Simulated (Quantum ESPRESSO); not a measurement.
Two runs for the Ti K edge of atom 3 in TiZnO3 (R-3). Run A: Quantum ESPRESSO XSpectra, LDA, full core hole (charged cell), 10-atom cell with 5.1 Å between holes, 5×5×5 k points, dipole transitions, Lorentzian half width 0.4 eV. Run B differs in one choice.

Energy from the lowest empty level; intensity scaled to a mean of 1 over the first 20 eV:

| E (eV) | A | B |
| --- | --- | --- |
| -2.0 | 0.02 | 0.03 |
| -1.4 | 0.03 | 0.04 |
| -0.8 | 0.04 | 0.05 |
| -0.2 | 0.08 | 0.09 |
| 0.4 | 0.12 | 0.14 |
| 1.0 | 0.09 | 0.12 |
| 1.6 | 0.18 | 0.22 |
| 2.2 | 0.35 | 0.38 |
| 2.8 | 0.28 | 0.31 |
| 3.4 | 0.13 | 0.17 |
| 4.0 | 0.15 | 0.19 |
| 4.6 | 0.16 | 0.21 |
| 5.2 | 0.16 | 0.24 |
| 5.8 | 0.25 | 0.28 |
| 6.4 | 0.18 | 0.28 |
| 7.0 | 0.14 | 0.31 |
| 7.6 | 0.21 | 0.38 |
| 8.2 | 0.32 | 0.46 |
| 8.8 | 0.38 | 0.55 |
| 9.4 | 0.47 | 0.63 |
| 10.0 | 0.51 | 0.72 |
| 10.6 | 0.48 | 0.82 |
| 11.2 | 0.62 | 0.95 |
| 11.8 | 0.72 | 1.11 |
| 12.4 | 0.86 | 1.29 |
| 13.0 | 1.55 | 1.47 |
| 13.6 | 1.98 | 1.63 |
| 14.2 | 2.12 | 1.74 |
| 14.8 | 2.23 | 1.82 |
| 15.4 | 1.85 | 1.87 |
| 16.0 | 1.81 | 1.92 |
| 16.6 | 1.63 | 1.98 |
| 17.2 | 1.75 | 2.05 |
| 17.8 | 2.09 | 2.12 |
| 18.4 | 2.28 | 2.19 |
| 19.0 | 2.82 | 2.23 |
| 19.6 | 3.88 | 2.23 |
| 20.2 | 3.53 | 2.21 |
| 20.8 | 2.49 | 2.15 |
| 21.4 | 2.08 | 2.09 |
| 22.0 | 1.83 | 2.02 |
| 22.6 | 1.86 | 1.95 |
| 23.2 | 1.88 | 1.89 |
| 23.8 | 1.74 | 1.83 |
| 24.4 | 1.52 | 1.78 |
| 25.0 | 1.58 | 1.74 |
| 25.6 | 1.38 | 1.71 |
| 26.2 | 1.27 | 1.68 |
| 26.8 | 1.13 | 1.66 |
| 27.4 | 1.17 | 1.65 |
| 28.0 | 1.28 | 1.65 |
| 28.6 | 1.55 | 1.65 |
| 29.2 | 1.54 | 1.65 |
| 29.8 | 1.47 | 1.66 |
| 30.4 | 1.48 | 1.67 |
| 31.0 | 1.74 | 1.68 |
| 31.6 | 1.83 | 1.69 |

**Question.** What was changed?
a) the k mesh of the field
b) the volume of the cell
c) the k mesh of the spectrum
d) the broadening

(d): run B changes the broadening from Lorentzian half width 0.4 eV to Lorentzian half width 0.47 eV up to 4 eV, rising linearly to 4 eV at 25 eV. Against the first run the r.m.s. difference is 25 %. The highest intensity below 24 eV goes from 19.8 eV (4.08) to 19.4 eV (2.24). Other settings could leave a like mark; this is the one that was changed.

Measured cost of this study's runs, whether or not they are used above (LDA, TiZnO3, 10 atoms, cutoff 47 Ry), on shared hosts:

| program | run | k-mesh | core hole | hardware | wall time |
| --- | --- | --- | --- | --- | --- |
| Quantum ESPRESSO's pw.x | SCF | 6×6×6 | – | 4 MPI ranks of AMD EPYC 9R45 (Zen 5) | 29 s |
| Quantum ESPRESSO's pw.x | SCF | 5×5×5 | FCH | 4 MPI ranks of AMD EPYC 9R45 (Zen 5) | 30 s |
| Quantum ESPRESSO's xspectra.x | absorption spectrum | 5×5×5 | FCH | 4 MPI ranks of AMD EPYC 9R45 (Zen 5) | 55 s |
| Quantum ESPRESSO's xspectra.x | a stored spectrum broadened anew | 5×5×5 | FCH | 1 thread of AMD EPYC 9R45 (Zen 5) | 3.5 s |

Each time is that of one step. Some steps read the files of earlier runs, which need not all be listed here.

[Hosts, paths, dates, database ids (printed as entryN), source tags and the programs' standing remarks are cut or masked in the printed files.]

[Lists of maxima count a maximum above −3 eV only where it reaches 4 % of the highest in the window and stands out from its surroundings by 2 % of it (1.5 % where it reaches 55 %); shoulders and weaker maxima are passed over, and of the rest the first, up to two pre-edge ones and the few strongest are named.]

[This study's Quantum ESPRESSO runs used version 7.5.]
